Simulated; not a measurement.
# Angle-resolved view of the (100) face of rock-salt HfN (20-atom slab), part 3 of 3

How far below the vacuum do the levels of the (100) face of rock-salt HfN (20-atom slab) lie, and where along the normal do they sit? Spin–orbit coupling is left out of the bands unless a step names it.

DFT, PBEsol, plane-wave PAW, scalar-relativistic; PAW set soft_1.

So far, work function, upper face (eV): step 2 (relaxation) 2.35.

## 3. Bands by layer (continued)

Shapes are the site's partial DOS without matrix elements, which overweights lines from ligand s bands. The intensity by emission energy less the core level's binding energy, zero at the Fermi level; read off at these points; values in % of the unpolarised maximum:

```
emission energy less the core level's binding energy (eV)  Hf L-beta5    N K  N K, E along x  N K, E along y  N K, E along z
                                                    -19.0        13.0  0.111           0.112           0.112           0.111
                                                    -18.0        17.3  0.139           0.139           0.139           0.139
                                                    -17.0        22.5  0.203           0.202           0.202           0.206
                                                    -16.0        26.8  0.322           0.317           0.317           0.331
                                                    -15.0        27.7  0.362           0.335           0.335           0.415
                                                    -14.0        26.2  0.461           0.455           0.455           0.472
                                                    -13.0        25.1   1.57            1.58            1.58            1.55
                                                    -12.0        26.1   1.36            1.38            1.38            1.32
                                                    -11.0        29.8  0.871           0.883           0.883           0.848
                                                    -10.0        37.3   1.33            1.35            1.35            1.29
                                                     -9.0        49.3   3.89            4.00            4.00            3.67
                                                     -8.0        65.4   16.7            17.2            17.2            15.5
                                                     -7.0        83.0   33.1            33.3            33.3            32.8
                                                     -6.0        96.7   71.7            72.6            72.6            69.8
                                                     -5.6        99.4   99.4             102             102            94.4
                                                     -5.5        99.7   98.3             101             101            92.8
                                                     -5.3       100.0   88.1            90.5            90.5            83.3
                                                     -5.0        99.3   71.8            71.8            71.8            71.7
                                                     -4.0        90.8   42.3            40.6            40.6            45.7
                                                     -3.0        80.1   8.50            9.00            9.00            7.51
                                                     -2.0        73.0   5.29            5.20            5.20            5.46
                                                     -1.0        66.4   5.30            5.27            5.27            5.35
                                                      0.0        55.1   3.49            3.43            3.43            2.98
                                                      1.0        40.7  0.504           0.506           0.506           0.497
```

Sums over each group's atoms; left-over states aren't shared out by site. Site centres, by row:

```
       group  element  shell  occupied states  centre of occupied part (eV)  centre up to the window's top (eV)
     layer 1       Hf     6s           0.4643                        -9.616                              -5.916
     layer 1       Hf     5d            2.739                        -5.509                              -3.734
     layer 1       Hf     4f            13.99                        -12.64                              -12.64
     layer 1        N     2s             1.48                        -14.32                              -14.08
     layer 1        N     2p            4.125                        -4.671                              -4.446
     layer 2       Hf     6s           0.4162                        -11.31                               -10.7
     layer 2       Hf     5d            2.916                        -5.814                              -4.285
     layer 2       Hf     4f            13.99                        -12.42                              -12.41
     layer 2        N     2s            1.385                         -15.5                               -15.1
     layer 2        N     2p             4.05                        -5.863                              -5.584
     layer 3        N     2s            1.399                        -15.23                              -15.02
     layer 3        N     2p            4.091                        -5.559                              -5.286
     layer 3       Hf     6s           0.4215                        -11.35                              -10.64
     layer 3       Hf     5d             2.86                        -6.075                              -4.588
     layer 3       Hf     4f            13.99                        -12.55                              -12.55
      middle       Hf     6s           0.8439                        -11.33                              -10.65
      middle       Hf     5d            5.723                         -6.03                              -4.533
      middle       Hf     4f            27.98                        -12.52                              -12.51
      middle        N     2s            2.805                        -15.21                              -15.03
      middle        N     2p            8.179                        -5.553                              -5.279
other layers       Hf     6s            2.147                        -10.96                              -9.307
other layers       Hf     5d            14.24                        -5.898                              -4.339
other layers       Hf     4f            69.94                        -12.52                              -12.52
other layers        N     2s            7.069                        -15.09                              -14.85
other layers        N     2p            20.44                        -5.442                              -5.177
```

Window up to 1.5 eV. Shell moments, by row:

```
element  shell  occupied states an atom  centre of occupied part (eV)  rms width of occupied part (eV)  centre up to the window's top (eV)  rms width up to the window's top (eV)
     Hf     6s                   0.4293                        -10.96                            4.871                                -9.3                                  6.103
     Hf    6p*                   0.2326                        -8.112                            5.017                              -6.475                                  5.713
     Hf     5d                    2.848                        -5.896                            4.449                              -4.334                                  4.821
     Hf     4f                    13.99                        -12.52                           0.4953                              -12.52                                 0.5409
      N     2s                    1.414                        -15.08                            2.311                              -14.85                                  2.992
      N     2p                    4.088                         -5.44                            1.694                              -5.175                                  2.081
```

Shapes are the site's partial DOS without matrix elements, which overweights lines from ligand s bands. Emission peaks, by row:

```
          line  energy (eV)  height (%)
    Hf L-beta5         -5.3         100
           N K         -5.6         100
           N K        -1.55        6.83
           N K         -0.5       8.386
N K, E along x        -5.55       102.6
N K, E along x         -1.6       6.901
N K, E along x         -0.5       8.707
N K, E along y        -5.55       102.6
N K, E along y         -1.6       6.901
N K, E along y         -0.5       8.707
N K, E along z         -5.6       94.93
N K, E along z         -4.6       71.85
N K, E along z         -2.4       6.224
N K, E along z         -1.5       6.757
N K, E along z         -0.6       8.003
```

The spectra weight each projected shell by its atomic cross section (Dirac–Hartree–Slater) and angular factor, for linear light with the analyser at 30° from the polarisation. Broadening, on top of any smearing of the DOS itself: a Gaussian of 0.2 eV and a Lorentzian of 0.2 eV plus 0.05 times the binding energy (full widths), Fermi edge at 77 K. Each atom is damped by exp[−depth/(λ cos θ)], θ = 0° from the normal, λ from the universal curve. Curves are cut 10 eV under the photon energy, above any shell that the free atom's threshold puts out of reach, or at the lower edge of the window: 11.2 eV at 21.2 eV, 19.2 eV at 40.8 eV, 19.2 eV at 1486.7 eV, 19.2 eV at 2984.3 eV and 19.2 eV at 5414.7 eV. A star in tables and legends marks shells that hold the states left over by the projection (0.2 % of the filled ones), a stand-in for orbitals that the files don't project on. Dipole terms alone, which is rough above 3 keV; no background, satellites or final-state effects.

How the area divides among the shells (%):

```
shell  21.2 eV  40.8 eV  1486.7 eV  2984.3 eV  5414.7 eV
Hf 5d     39.9     25.4        3.0        7.0       13.2
Hf 4f      0.0     11.5       95.8       90.8       82.4
 N 2s      0.0      8.7        1.0        1.6        2.7
 N 2p     59.8     54.1        0.1        0.1        0.1
```

Regions along c: top from 23.4 to 30.9 Å, middle from 13.2 to 20.1 Å.

States with weight above 0.08 nearest the zero at (½,0) of the zone, within the window kept, -8.0 to 1.8 eV (levels that the program groups as degenerate share a row):

```
E (eV)  weight, total  weight, top  weight, middle
 -4.22           2.00         0.66            0.37
 -4.05           2.00         0.21            1.08
 -3.84           2.00         0.68            0.32
 -3.49           2.00         0.56            0.40
 -3.21           2.00         0.80            0.09
 -2.71           2.00         0.39            0.67
 -1.75           2.00         0.39            0.68
 -0.65           2.00         0.39            0.62
  0.48           2.00         0.38            0.59
  1.64           2.00         0.38            0.62
```

States with weight above 0.08 nearest the zero at Γ of the zone, within the window kept, -8.0 to 1.8 eV (levels that the program groups as degenerate share a row):

```
E (eV)  weight, total  weight, top  weight, middle
 -2.13           1.00         0.15            0.32
 -1.57           1.00         0.20            0.33
 -1.06           1.00         0.28            0.36
 -0.66           1.00         0.29            0.11
 -0.46           1.00         0.13            0.41
 -0.29           2.00         0.23            0.84
  0.14           2.00         0.49            0.26
  0.43           1.00         0.43            0.03
  0.52           1.00         0.45            0.02
  0.87           2.00         0.50            0.72
```

States with weight above 0.08 nearest the zero at (0,½) of the zone, within the window kept, -8.0 to 1.8 eV (levels that the program groups as degenerate share a row):

```
E (eV)  weight, total  weight, top  weight, middle
 -6.19           2.00         0.18            0.96
 -6.08           2.00         0.07            0.65
 -6.01           2.00         0.38            0.40
 -5.96           2.00         0.03            1.35
 -5.72           2.00         0.37            0.59
 -5.45           2.00         0.16            1.08
 -5.27           2.00         0.99            0.00
 -4.82           2.00         0.92            0.02
  1.03           2.00         0.89            0.05
  1.76           2.00         0.14            0.85
```

States with weight above 0.08 nearest the zero at (½,½) of the zone, within the window kept, -8.0 to 1.8 eV (levels that the program groups as degenerate share a row):

```
E (eV)  weight, total  weight, top  weight, middle
 -6.19           2.00         0.18            0.96
 -6.08           2.00         0.07            0.65
 -6.01           2.00         0.38            0.40
 -5.96           2.00         0.03            1.35
 -5.72           2.00         0.37            0.59
 -5.45           2.00         0.16            1.08
 -5.27           2.00         0.99            0.00
 -4.82           2.00         0.92            0.02
  1.03           2.00         0.89            0.05
  1.76           2.00         0.14            0.85
```

The largest force component on a free atom is 0.103 eV/Å, so the geometry isn't quite at rest for these settings. At the Fermi level the DOS is 5.60 states/eV a cell, and on the broadened curves Hf 5d holds 76 % of the total there.

## 4. What came out

- work function: 2.33 eV
- Hf 5d centre of the filled part above −10 eV, from the plotted curve, middle: -4.52 eV
- Hf 5d centre of the filled part above −10 eV, from the plotted curve, layer 1: -4.10 eV
- Hf 5d centre of the filled part above −10 eV, from the plotted curve, layer 3: -4.56 eV

What this shows: The Fermi level of the (100) face of rock-salt HfN (20-atom slab) lies 2.33 eV below the vacuum. Only the strongest levels a point were stored, too few to count surface states. At 21.2 eV the valence spectrum has its highest listed peaks within 10.8 eV at 0.5 eV (Hf 5d) and 5.5 eV (N 2p). At 1486.7 eV the valence spectrum has its highest listed peak within 13 eV at 12.6 eV (Hf 4f). The shell named is the one with most of the intensity, cross sections included, not always the one with most states there. Semilocal functionals put filled localised shells such as Hf 4f too near the top of the filled states. Spin–orbit coupling is left out, which matters for the heavy atoms here.

Wall times of the underlying runs (PBEsol, HfN, 20 atoms, cutoff 420 eV), all on 4 threads of AMD EPYC 7571, shared host:

| run | k-mesh | wall time |
| --- | --- | --- |
| relaxation of atoms | 10×10×1 | 7.2 min |
| SCF, states at listed k-points and DOS | 12×12×1 | 4.2 min |

[Logs are printed without paths, hosts, clocks, repeated set-up lines and the standing remarks that a program may print on its own settings, such as how far it seeks lower states.]

[Hosts, paths, dates, database ids (printed as entryN), source tags and the programs' standing remarks are cut or masked in the printed files.]

[Maps of the electrostatic potential energy from the program leave out the sawtooth potential of an applied field or a dipole correction, so their vacuum need not be flat; work functions include it.]
